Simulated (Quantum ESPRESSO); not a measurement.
**Collinear magnetic orders of EuCuSb with Quantum ESPRESSO**

Aim: find out which collinear order of EuCuSb costs least.

Main program and level: Quantum ESPRESSO 7.5; PBE with U = 6 eV on Eu f (atomic projectors); plane waves with SSSP 1.3 efficiency PBE potentials, no spin-orbit coupling.

This is a report of a sequence of runs, with most program output left out.

## Step 1: The structure

It takes space group P6_3/mmc (No. 194, hexagonal). The conventional cell has a = 4.513 Å, b = 4.513 Å, c = 8.546 Å, α = 90.00°, β = 90.00°, γ = 120.00°. Nearest to Eu lie 6 Cu at 3.37 Å and 6 Sb at 3.37 Å. Nearest to Cu lie 3 Sb at 2.61 Å and 6 Eu at 3.37 Å. Sb has 3 Cu at 2.61 Å and 6 Eu at 3.37 Å nearest. Farther neighbours are not listed.

The cell comes from Materials Project 2023-11-01, a database of computed structures, and need not be the stable phase.

## Step 2: Start 1: ferro ++

The signs are those of the starting moments on the seeded atoms, the atoms that are given a moment.

Input file pw.in:

```
&CONTROL
  calculation = 'scf'
  prefix = 'pwscf'
  outdir = './tmp'
  pseudo_dir = './pseudo'
  disk_io = 'nowf'
/
&SYSTEM
  ibrav = 0
  celldm(1) = 8
  nat = 6
  ntyp = 3
  ecutwfc = 55
  ecutrho = 440
  nbnd = 62
  occupations = 'smearing'
  smearing = 'fd'
  degauss = 0.00367493
  nspin = 2
  starting_magnetization(1) = 0.4118
  starting_magnetization(2) = 0
  starting_magnetization(3) = 0
/
&ELECTRONS
  conv_thr = 1.2d-08
  electron_maxstep = 150
  mixing_beta = 0.3
/
ATOMIC_SPECIES
Eu    151.9640 Eu.paw.z_17.atompaw.wentzcovitch.v1.2.upf
Cu     63.5460 Cu.paw.z_11.ld1.psl.v1.0.0-low.upf
Sb    121.7600 sb_pbe_v1.4.uspp.F.UPF
CELL_PARAMETERS alat
   1.0660417500545    0.0000000000000    0.0000000000000
  -0.5330208750273    0.9232193203602    0.0000000000000
   0.0000000000000    0.0000000000000    2.0186999326315
ATOMIC_POSITIONS crystal
Eu      0.0000000000    0.0000000000    0.0000000000
Eu      0.0000000000    0.0000000000    0.5000000000
Cu      0.3333333300    0.6666666700    0.7500000000
Cu      0.6666666700    0.3333333300    0.2500000000
Sb      0.3333333300    0.6666666700    0.2500000000
Sb      0.6666666700    0.3333333300    0.7500000000
K_POINTS automatic
8 8 4 0 0 0
HUBBARD {atomic}
U Eu-4f 6.0000
```

On the command line:

```
$ OMP_NUM_THREADS=1 mpirun -n 4 pw.x -nk 4 -in pw.in > pw.out
```

It took 5.5 min on 4 MPI ranks of Arm Neoverse V1, shared host; peak memory 2.5 GiB.

Spin moment in the atom's sphere by atom:

| atom | spin moment in the atom's sphere (μB) |
| --- | --- |
| Eu1 | 6.93 |
| Eu2 | 6.93 |
| Cu3 | -0.02 |
| Cu4 | -0.02 |
| Sb5 | -0.03 |
| Sb6 | -0.03 |

Read from the output:

| Property | Result |
| --- | --- |
| smearing term TS | 0.004770 eV |
| magnetization | 14.04 μB |
| absolute magnetization | 14.34 μB |
| final state | ferromagnetic |

## Step 3: Run 2 (antiferro +−)

pw.in, as its differences from that of step 2:

```diff
@@ -11,6 +11,6 @@
   nat = 6
-  ntyp = 3
+  ntyp = 4
   ecutwfc = 55
   ecutrho = 440
-  nbnd = 62
+  nbnd = 55
   occupations = 'smearing'
@@ -20,4 +20,5 @@
   starting_magnetization(1) = 0.4118
-  starting_magnetization(2) = 0
+  starting_magnetization(2) = -0.4118
   starting_magnetization(3) = 0
+  starting_magnetization(4) = 0
 /
@@ -29,3 +30,4 @@
 ATOMIC_SPECIES
-Eu    151.9640 Eu.paw.z_17.atompaw.wentzcovitch.v1.2.upf
+Eu1   151.9640 Eu.paw.z_17.atompaw.wentzcovitch.v1.2.upf
+Eu2   151.9640 Eu.paw.z_17.atompaw.wentzcovitch.v1.2.upf
 Cu     63.5460 Cu.paw.z_11.ld1.psl.v1.0.0-low.upf
@@ -37,4 +39,4 @@
 ATOMIC_POSITIONS crystal
-Eu      0.0000000000    0.0000000000    0.0000000000
-Eu      0.0000000000    0.0000000000    0.5000000000
+Eu1     0.0000000000    0.0000000000    0.0000000000
+Eu2     0.0000000000    0.0000000000    0.5000000000
 Cu      0.3333333300    0.6666666700    0.7500000000
@@ -46,2 +48,3 @@
 HUBBARD {atomic}
-U Eu-4f 6.0000
+U Eu1-4f 6.0000
+U Eu2-4f 6.0000
```

Elapsed: 7 min, on 4 MPI ranks; peak memory 2.6 GiB; 28 min of CPU time.

Spin moment in the atom's sphere by atom:

| atom | spin moment in the atom's sphere (μB) |
| --- | --- |
| Eu1 | 6.94 |
| Eu2 | -6.94 |
| Cu3 | 0.00 |
| Cu4 | 0.00 |
| Sb5 | 0.00 |
| Sb6 | 0.00 |

Numbers from this step:

```yaml
smearing_term_ts: 0.004992 eV
magnetization: 0 μB
absolute_magnetization: 14.35 μB
final_state: antiferromagnetic
```

## Step 4: Run 3 (no spin polarisation)

Input file pw.in:

```
&CONTROL
  calculation = 'scf'
  prefix = 'pwscf'
  outdir = './tmp'
  pseudo_dir = './pseudo'
  disk_io = 'nowf'
/
&SYSTEM
  ibrav = 0
  celldm(1) = 8
  nat = 6
  ntyp = 3
  ecutwfc = 55
  ecutrho = 440
  nbnd = 55
  occupations = 'smearing'
  smearing = 'fd'
  degauss = 0.00367493
/
&ELECTRONS
  conv_thr = 1.2d-08
  electron_maxstep = 150
  mixing_beta = 0.3
/
ATOMIC_SPECIES
Eu    151.9640 Eu.paw.z_17.atompaw.wentzcovitch.v1.2.upf
Cu     63.5460 Cu.paw.z_11.ld1.psl.v1.0.0-low.upf
Sb    121.7600 sb_pbe_v1.4.uspp.F.UPF
CELL_PARAMETERS alat
   1.0660417500545    0.0000000000000    0.0000000000000
  -0.5330208750273    0.9232193203602    0.0000000000000
   0.0000000000000    0.0000000000000    2.0186999326315
ATOMIC_POSITIONS crystal
Eu      0.0000000000    0.0000000000    0.0000000000
Eu      0.0000000000    0.0000000000    0.5000000000
Cu      0.3333333300    0.6666666700    0.7500000000
Cu      0.6666666700    0.3333333300    0.2500000000
Sb      0.3333333300    0.6666666700    0.2500000000
Sb      0.6666666700    0.3333333300    0.7500000000
K_POINTS automatic
8 8 4 0 0 0
HUBBARD {atomic}
U Eu-4f 6.0000
```

The job ended after 37 min (4 MPI ranks; peak memory 2.1 GiB).

Residual by cycle:

cycle, log10 residual and a bar from the least value:
```
        1        1.8 ##############################
       15        0.1 ##############
       28       -0.4 #########
       42        0.6 ###################
       55        0.7 ####################
       69        0.3 ###############
       82       -0.4 ##########
       96       -0.7 ######
      109        0.4 ################
      123       -1.3 
      136       -0.1 ############
      150       -1.4
```

The run stopped without converging, so none of its numbers is a property of the system.

After 150 cycles the residual stands at 0.044, against 0.060 at cycle 76 and a least value of 0.020. The cap of 150 cycles in the input ended the loop.

## Step 5: The states side by side

An order is kept where moments of 0.15 μB or more survive with the typed signs; meshes match where a doubled cell samples the same k points as the first cell.

Orders:

| start | final state | typed order kept | energy over the lowest (meV a seeded atom) | largest site moment (μB) | net moment (μB a cell of the first run) | mesh matched | CPU time (s) |
| --- | --- | --- | --- | --- | --- | --- | --- |
| ferro ++ | ferromagnetic | yes | 0 | 6.932 | 14.04 | yes | 1323 |
| antiferro +- | antiferromagnetic | yes | 2.007 | 6.942 | 0 | yes | 1687 |

## Step 6: Occupations of the corrected shells in the lowest state

Occupations of the Hubbard shells:

| block | type | shell | spin | electrons | occupation numbers |
| --- | --- | --- | --- | --- | --- |
| 1 | Eu | 4f | up | 6.932 | 0.988 0.988 0.989 0.990 0.992 0.992 0.994 |
| 1 | Eu | 4f | down | 0.0098 | 0.001 0.001 0.001 0.001 0.002 0.002 0.002 |
| 2 | Eu | 4f | up | 6.932 | 0.988 0.988 0.989 0.990 0.992 0.992 0.994 |
| 2 | Eu | 4f | down | 0.0098 | 0.001 0.001 0.001 0.001 0.002 0.002 0.002 |

## Step 7: Summary of results

| Quantity | Value |
| --- | --- |
| lowest state found | ferromagnetic (from ferro ++) |
| largest site moment | 6.93 μB |
| next state with moments | antiferromagnetic, 2.01 meV a seeded atom higher |

In words: The two lowest states lie so close that the mesh, the smearing, the functional or spin–orbit coupling could swap them. Only these 2 starts were compared; other wavevectors, canted and longer-period orders were not. 1 further start did not converge. The 4f shell is half filled, so the spin-only picture is fair.

[Logs and program files are shortened in this print: banners, set-up blocks, solver, clock and traceback lines can be left out without a mark of their own.]

[Logs are printed without paths, hosts, clocks, repeated set-up lines and the standing remarks that a program may print on its own settings, such as how far it seeks lower states.]

[Hosts, paths, dates, database ids (printed as entryN), source tags and the programs' standing remarks are cut or masked in the printed files.]

[Where a cell is said to come from a database of computed structures, the database is the Materials Project.]
